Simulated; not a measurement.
# Pt_Al (+1) in a 72-atom cell of AlN (P6_3mc), part 2 of 2

One charge state (+1) of a substitutional impurity in AlN (P6_3mc), run in a cell of 72 host atoms with 1 Al taken out and 1 Pt put in.

Plane-wave PAW DFT, r2SCAN; relaxation and single points of a defect supercell at fixed charge in a uniform background.

So far: Set-up; Relaxing the atoms, r2SCAN.

**3. Single point**

Level of this step: plane-wave PAW DFT, r2SCAN; single point of a charged defect supercell on the structure relaxed with r2SCAN; PAW set soft_1.

Defect states can disperse in a cell of this size, so the energy is taken again at a 2×2×2 shifted mesh, on the relaxed structure. This run also reports how far each state near the gap is spread.

The sampling is now a 2×2×2 shifted mesh.

Contents of qp1.point/input.yaml:

```yaml
crystal:
  checkpoint: "../qp1.relax.run"
  host: checkpoint
total_charge: 1
basis:
  ecutwfc: 500
  xc_grid: 2
hamiltonian:
  xc: r2scan
  pseudopotentials: { kind: paw, paw: { folder: soft_1 } }
kpoints:
  mp_grid: { grid: [2, 2, 2], shift: [0.5, 0.5, 0.5] }
scf:
  occupations: { method: fermi_dirac, width: 0.01 }
  max_iter: 100
output:
  forces: true
  eigenvalues: true
  charged_corrections:
    epsilon: [4.49, 4.49, 4.72]
    static_epsilon: [8.15, 8.15, 9.65]
    defect_position: [0.444444, 0.555556, 0.499602]
  eigenstates: { localisation: true }
  populations: true
  band_densities: [{ bands: [v1, v1] }, { bands: [c1, c1] }]
  write_density: true
  write_potential: true
  volumetric_format: npy
checkpoint:
  read: "../qp1.relax.run"
  write: "../qp1.point.run"
  compress: false
  write_wavefunctions: false
  write_every: 100000
```

Launch:

```
dft run input.yaml --threads 4 --pin off --max-ram 7536MiB --backend cpu --events-out ev --progress --plain --runs-dir out
```

Numbers of over 12 decimals in the logs are rounded to 6 here.

Output:

```text
[...]
crystal.checkpoint: the structure is that of <dir>, a `relax` run, at its step 9: its result, under r2scan at a charge of 1 e; 72 atoms read, 0 with a starting moment; crystal.structure_sha256 for this input is
[...]
Crystal: 72 atoms, lattice volume = 748.907 Å³
Basis set: ecut = 500 eV, 18913 PW (Γ), exchange–correlation on 144×144×150 points (8 copies of the dense FFT grid, shifted against one another)
Bands: 223, of which v1, the nominal top of the filled ones, is band 151 counted from 1 (150 counted from 0)
Symmetry: 1 space group operations
[...]
k-points: 4 of 8 (time reversal used)
[...]
SCF iter   8: F=-45423.803797 eV  HF=-45423.803797 eV  |F-HF|=1.70e-9  |Δ(HF+E_count)|=   9.00e-8  Δρ=2.15e-6  dr2=2.82e-8  dr2_τ=5.70e-9  ethr=3.31e-11  ⟨swp⟩=11.8  Hψ=6261  notcnv=0
SCF 1 converged in 8 iterations: F = -45423.803797 eV  dr2 = 2.82e-8
[...]
SCF converged after 8 iterations
Free energy (F): -45423.803797 eV
[...]
Internal energy: -45423.803797 eV  (E = F + TS)
E sigma→0 (E₀):  -45423.803797 eV
Entropy (-TS):   -0.000000 eV (-0.000 meV/atom)
Fermi energy:    8.712850 eV
[...]
--- Forces (eV/Å), atoms counted from 1 ---
  atom   1  Al     0.06063829    -0.01910373    -0.02382476
  atom   2  Al     0.13176859    -0.06367314     0.05734762
  [... 8 atoms left out ...]
  atom  11  N      0.15447964     0.10806960    -0.06674282
  [... 1 atom left out ...]
  atom  13  Al     0.01804548     0.01101680    -0.00057085
  [... 20 atoms left out ...]
  atom  34  Pt    -0.03003173     0.24385817     0.05028561
  atom  35  N      0.16454165    -0.35301057    -0.01825933
  atom  36  N     -0.05598835     0.02759563     0.02958239
  atom  37  Al     0.03842747    -0.03491526    -0.04330207
  [... 2 atoms left out ...]
  atom  40  N     -0.02259094     0.05383522     0.03208671
  [... 2 atoms left out ...]
  atom  43  N     -0.53395688    -0.01350191    -0.01897731
  [... 1 atom left out ...]
  atom  45  Al    -0.01644963    -0.02086761    -0.00984498
  [... 12 atoms left out ...]
  atom  58  Al    -0.01488921    -0.06304325    -0.04126932
  [... 14 atoms left out ...]
  max |Σ_I F_I| component: 2.69e-2 eV/Å
[...]
F Makov-Payne    = n/a  (the rows are of the electrons' constant alone; dft place-levels tells what screens the charge)
[...]
--- Band table (eV) ---
[...]
[... further k-points left out ...]
--- Löwdin populations: 72 sites ---
  site symbol       q [e]
     0     Al      1.8491
     1     Al      1.8622
  [... 8 atoms left out ...]
    10      N      5.9254
  [... 1 atom left out ...]
    12     Al      1.8658
  [... 20 atoms left out ...]
    33     Pt     16.7997
    34      N      5.8798
    35      N      6.0188
    36     Al      1.8656
  [... 2 atoms left out ...]
    39      N      5.8520
  [... 2 atoms left out ...]
    42      N      5.9796
  [... 1 atom left out ...]
    44     Al      1.8682
  [... 12 atoms left out ...]
    57     Al      1.8724
  [... 14 atoms left out ...]
  spilling = 0.008109 (of n_electrons = 302.000000)
--- Band densities, each state counted as filled ---
  window                                       electrons  max residual (eV)  cut levels
  bands: [v1, v1]                               2.000000             1.1e-9           0
  bands: [c1, c1]                               2.000000             6.2e-5           0
```

The job ended after 89 s (4 threads of Arm Neoverse V1, shared host; peak memory 4.1 GiB).

The column dr2 measures how far the density is from self-consistency, as an energy; F and HF (Harris–Foulkes) agree once it is small.

Under r2SCAN at a 2×2×2 shifted mesh the largest force component on this structure is 0.53 eV/Å, so it isn't at rest in these settings.

From eigenstates.tsv, first k-point; energies on the run's zero. The participation number counts the atoms that a state is spread over, of 72; bands count from 0.

```
spin  band  energy (eV)  occupation  participation  largest share on  share
both   145        6.807        2.00           38.0               N23   0.05
both   146        6.835        2.00           37.5               N56   0.06
both   147        6.928        2.00           39.5              Pt34   0.05
both   148        7.118        2.00           12.7              Pt34   0.22
both   149        7.218        2.00            9.6              Pt34   0.27
both   150        8.289        2.00            4.6              Pt34   0.41
both   151        8.864        0.00            4.7              Pt34   0.39
both   152        9.279        0.00            4.6              Pt34   0.40
both   153       13.201        0.00           63.7                N3   0.03
both   154       13.229        0.00           61.6               N43   0.04
both   155       13.263        0.00           62.3              Al38   0.04
```

Under r2SCAN at the first k-point of a 2×2×2 shifted mesh, the highest filled state is spread over 5 of 72 atoms, and the lowest empty one, 0.58 eV above it, is spread over 5 of 72 atoms.

Valence electrons by atom (Löwdin), nearest atoms first, with the excess over far atoms of the same element, which can also hold differences between inequivalent host sites (the log counts sites from 0):

```
atom  distance from the centre (Å)  electrons  excess
Pt34                          0.27     16.800       -
 N40                          1.86      5.852  -0.210
 N35                          1.98      5.880  -0.182
 N11                          2.07      5.925  -0.136
 N43                          2.18      5.980  -0.082
 N36                          2.96      6.019  -0.043
Al37                          3.06      1.866   0.011
Al13                          3.07      1.866   0.011
```

Smooth density of the highest filled band in the ac plane at fractional y = 0.556, through the centre, with atoms of Al and N and Pt within 0.45 Å of it.

Ten steps, logarithmic in the rise over the least value, from '_' (0.00 Å⁻³) to '@' (0.55 Å⁻³), each cell a mean:
```
____________________________________________________
____________________________________________________
____________________________________________________
____________________________________________________
____________________________________________________
____________________________________________________
______________________....__________________________
____________________::--::__________________________
____________________..::..__________________________
____________________________..______________________
________________::--..++------..____________________
__________..____==##########**::__....______________
________..::::..==@@@@%%%%@@**::..::::..____________
________..::::..::**##==++**==..::--::..____________
________....::..__....____..____::::....____________
____________..__________________....________________
____________________________________________________
____________________________________________________
____________________________________________________
____________________________________________________
____________________________________________________
____________________________________________________
____________________________________________________
____________________________________________________
```
Columns run along a (9.3 Å), rows up along c (10.0 Å). Atoms in or near the plane, at fractional coordinates: Al at (0.11, 0.50), N at (0.11, 0.19), Al at (0.11, 0.00), N at (0.11, 0.69), Pt at (0.45, 0.48), N at (0.44, 0.20), Al at (0.44, 0.00), N at (0.45, 0.69), Al at (0.78, 0.50), N at (0.78, 0.19), Al at (0.78, 0.00), N at (0.78, 0.69).

Smooth density of the lowest empty band in the ac plane at fractional y = 0.556, through the centre, with atoms of Al and N and Pt within 0.45 Å of it.

Ten steps, logarithmic in the rise over the least value, from '0' (0.00 Å⁻³) to '9' (0.59 Å⁻³), each cell a mean:
```
00000000000000000000000000
00000000000000000000000000
00000000000000000000000000
00000000000000000000000000
00000000000000000000000000
00000000112100000000000000
00000000123322100000000000
00000000013343100000000000
00000000000231000000000000
00000011110000010000000000
00000122321211222100000000
00000123336675233100000000
00000023349898233100000000
00000013237676132000000000
00000001103210121000000000
00000000000000110000000000
00000000000000000000000000
00000000000000000000000000
00010000001121000001100000
00000000001111000000100000
00000000000000000000000000
00000000000000000000000000
00000000000000000000000000
00000000000000000000000000
```
Columns run along a (9.3 Å), rows up along c (10.0 Å). Atoms in or near the plane, at fractional coordinates: Al at (0.11, 0.50), N at (0.11, 0.19), Al at (0.11, 0.00), N at (0.11, 0.69), Pt at (0.45, 0.48), N at (0.44, 0.20), Al at (0.44, 0.00), N at (0.45, 0.69), Al at (0.78, 0.50), N at (0.78, 0.19), Al at (0.78, 0.00), N at (0.78, 0.69).

Electrostatic potential energy in the ac plane at fractional y = 0.556, through the centre, with atoms of Al and N and Pt within 0.45 Å of it. With pseudopotentials it is smooth inside the atoms' cores, unlike the true potential.

Ten even steps from '_' (-42 eV) to '@' (11 eV), each cell a mean:
```
%%##%%@@####@@@@@@####@@%%##%%@@@@%%##%%@@%%##%%@@@@
@@##****##%%@@@@@@%%##****##@@@@@@@@%%##**##%%@@@@@@
@@@@%%%%@@@@@@@@@@@@@@%%@@@@@@@@@@@@@@@@%%@@@@@@@@@@
@@@@@@@@@@@@@@@@@@@@@@@@@@@@@@@@@@@@@@@@@@@@@@@@@@@@
@@@@@@@@@@@@%%%%%%@@@@@@@@@@@@%%%%@@@@@@@@@@@@@@%%%%
%%@@####%%@@%%##%%@@%%##%%@@%%####%%@@%%##%%@@%%####
@@**::..==%%%%##%%%%++..::**%%%%##%%##--..--%%%%%%%%
@@++____--@@@@@@@@%%--____++@@@@@@@@##::__::##@@@@@@
@@%%++==##@@@@@@@@@@**--==%%@@@@@@@@@@**==**@@@@@@@@
@@%%####%%@@@@@@@@@@%%##%%@@@@@@@@@@@@%%##%%@@@@@@@@
%%**####**%%@@@@@@%%==::--**@@@@@@@@####%%####@@@@@@
####@@@@%%##@@@@%%==______::##@@@@%%**@@@@@@**%%@@@@
%%##%%@@####@@@@%%--________**@@@@%%##%%@@%%##%%@@@@
@@##****##%%@@@@@@**..____--%%@@@@@@%%##**##%%@@@@@@
@@@@%%%%@@@@@@@@@@%%**++++%%@@@@@@@@@@@@%%@@@@@@@@@@
@@@@@@@@@@@@@@@@@@@@@@@@@@@@@@@@@@@@@@@@@@@@@@@@@@@@
@@@@@@@@@@@@%%%%@@@@@@@@@@@@@@%%%%@@@@@@@@@@@@@@%%%%
%%@@####%%@@%%##%%@@##++**%%@@%%##%%@@%%##%%@@%%####
@@**::..==%%%%%%%%%%--__..**%%%%%%%%##--..--%%%%%%%%
@@++____--@@@@@@@@@@==__..**@@@@@@@@##::__::##@@@@@@
@@%%++==##@@@@@@@@@@%%**##@@@@@@@@@@@@**==**@@@@@@@@
@@%%####%%@@@@@@@@@@%%####%%@@@@@@@@@@%%##%%@@@@@@@@
%%######**%%@@@@@@##**####**%%@@@@@@##########@@@@@@
####@@@@%%##@@@@@@##%%@@@@####@@@@%%##@@@@@@##%%@@@@
```
Columns run along a (9.3 Å; values clipped at the 3rd and 97th percentile), rows up along c (10.0 Å). Atoms in or near the plane, at fractional coordinates: Al at (0.11, 0.50), N at (0.11, 0.19), Al at (0.11, 0.00), N at (0.11, 0.69), Pt at (0.45, 0.48), N at (0.44, 0.20), Al at (0.44, 0.00), N at (0.45, 0.69), Al at (0.78, 0.50), N at (0.78, 0.19), Al at (0.78, 0.00), N at (0.78, 0.69).

**4. Summary of results**

| Item | Value |
| --- | --- |
| charge | +1 |
| total moment | none, the run has no spin polarisation |
| energy over the lowest state of this charge, uncorrected | 0.30 eV |
| energy gained in the first finished relaxation of this state as set up | 3.59 eV, from the randomly displaced start |
| largest displacement from the ideal sites | 0.31 Å |
| neighbours of Pt34 | N 1.99, N 2.04, N 2.06, N 2.08, N 2.74, Al 2.89 Å |
| correction by place-levels, image charge and alignment (r2SCAN) | 0.57 eV |
| move of Pt34 off its site | 0.27 Å |
| highest filled state at the first k-point | spread over 5 of 72 atoms |
| lowest empty state at the first k-point | 0.58 eV above it, spread over 5 of 72 atoms |

At charge +1 the cell relaxes by 3.59 eV from its start (a figure that depends in part on that start) in its first finished relaxation; after the last one (r2SCAN) atoms stand up to 0.31 Å from the ideal sites; at the first k-point the highest filled state is spread over 5 of 72 atoms and the lowest empty one lies 0.58 eV above it. place-levels (r2SCAN) holds charge +1 at 2 μB (lowest) and 0 μB (0.30 eV over the lowest), and puts (+1/0) at 1.38 eV above the valence top, with a gap of 4.88 eV. Another run of this charge, with another spin or start, lies 0.30 eV lower under r2SCAN at a 2×2×2 shifted mesh, so this is not the ground state. The energy fell by 3.594 eV from the randomly displaced start; against the sites as typed, N43 ends farthest off, by 0.31 Å, once the mean shift is taken out. Keep in mind: r2SCAN makes the gap too small and tends to spread out bound carriers; spin–orbit coupling, which can matter with heavy atoms, is left out; force components of up to 0.53 eV/Å remain in a run at the final settings.

[Logs are printed without paths, hosts, clocks, repeated set-up lines and the standing remarks that a program may print on its own settings, such as how far it seeks lower states.]

[Hosts, paths, dates, database ids (printed as entryN), source tags and the programs' standing remarks are cut or masked in the printed files.]

[A defect's name tells the site on which it was built; relaxed atoms can leave that site.]

[For some hosts the program warned that the k-mesh of the response run may be too coarse for force constants and the static dielectric constant; such warnings are not shown here.]
